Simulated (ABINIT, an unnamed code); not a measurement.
# KF (Carobbiite): vibrational entropy S against temperature, fitted and tested on a withheld row

System: KF (Carobbiite), 1 K and 1 F in the cell, space group Fm-3m. Cell as run: a = 3.647, b = 3.647, c = 3.647 Å, angles 60.0, 60.0, 60.0°, 2 atoms. From the study “KF (Carobbiite): from the cell to the phonon bands”.

Method: DFT LDA, scalar-relativistic, plane waves, PseudoDojo norm-conserving pseudopotentials (ABINIT 10.8.3). Settings shared by all rows: cutoff 34 Ha, 8×8×8 k-mesh, nonlocal form spherical harmonics, fixed occupations, 4×4×4 q-mesh, DOS mesh 15×15×15. The base run prints -1.8 GPa, mostly the error of a finite basis; the relaxation, with a smoothed and higher cutoff, had brought the cell to rest. An error of this size shows a cutoff that is short for these files. These are harmonic frequencies at zero temperature: anharmonic shifts and linewidths and thermal expansion are left out. A run on a mesh of wavevectors was begun and cut off at its time limit; it is not shown, and nothing is said of wavevectors that it left out.

Harmonic thermodynamic functions per atom, summed over the density of states scaled to three modes an atom; melting is ignored.

Results; the value marked ? is withheld:

```tsv
temperature (K)	vibrational entropy S (J/mol-atom/K)
0	0.00
50	2.26
100	9.31
200	22.25
300	31.40
400	38.22
500	?
600	48.08
700	51.87
800	55.16
900	58.08
1000	60.69
```

**Question.** Fit the rows given and predict the vibrational entropy S at temperature = 500 K.

**Law.** At high temperature the harmonic entropy is S = 3R [ln(T/θ₀) + 1] + b/T², with kθ₀ the geometric mean of ħω, so S − 3R ln T is a straight line in 1/T² (3R = 24.943 J/(mol K), T in K). Only rows from 300 K up are used. In symbols, S − 3R ln T = c0 + c1 (10⁴/T²), with vibrational entropy S in J/mol-atom/K.

**Fit.** Least squares on 7 rows: the means are 0.0371096 for 10⁴/T² and -111.414 for S − 3R ln T; the sums about the means are Sxx = 0.00829651 and Sxy = 0.0609054. So c1 = Sxy/Sxx = 7.3411 and c0 = -111.414 − c1 × 0.0371096 = -111.687.

```tsv
temperature (K)	10⁴/T²	S − 3R ln T	computed	fit	computed − fit
300	0.11111	-110.8717	31.40	31.400	0.000
400	0.0625	-111.2275	38.22	38.219	0.001
600	0.027778	-111.4812	48.08	48.078	0.002
700	0.020408	-111.5362	51.87	51.869	0.001
800	0.015625	-111.5769	55.16	55.165	-0.005
900	0.012346	-111.5949	58.08	58.078	0.002
1000	0.01	-111.6129	60.69	60.689	0.001
```

The intercept is 3R (1 − ln θ₀), so θ₀ = exp(1 − c0/3R) = 239 K, or 166 cm⁻¹.

**Prediction.** At temperature = 500 K, 10⁴/T² = 0.04, the fit gives S − 3R ln T = -111.3934, so the law predicts 43.620 J/mol-atom/K. The computed value is 43.62 J/mol-atom/K, within one unit of its last digit of the prediction. The row lies between fitted rows, so this is an interpolation.

Wall times in the study that this comes from, which may hold more runs than are used here (ABINIT, LDA, KF, 2 atoms, k-mesh 8×8×8, cutoff 34 Ha), on shared hosts:

| run | q-mesh | hardware | wall time |
| --- | --- | --- | --- |
| single point | – | 4 MPI ranks of Intel Xeon Platinum 8488C (Sapphire Rapids) | 8.1 s |
| phonons by linear response | 4×4×4 | 4 MPI ranks of Intel Xeon Platinum 8488C (Sapphire Rapids) | 38 min |
| phonon density of states | 4×4×4 | 1 thread of Intel Xeon Platinum 8488C (Sapphire Rapids) | 2 s |

Each time is that of one step. Some steps read the files of earlier runs, which need not all be listed here.

[Host names and launcher messages were left out of these logs when they were recorded.]

[Logs are printed without paths, hosts, clocks, repeated set-up lines and the standing remarks that a program may print on its own settings, such as how far it seeks lower states.]

[Hosts, paths, dates, database ids (printed as entryN), source tags and the programs' standing remarks are cut or masked in the printed files.]
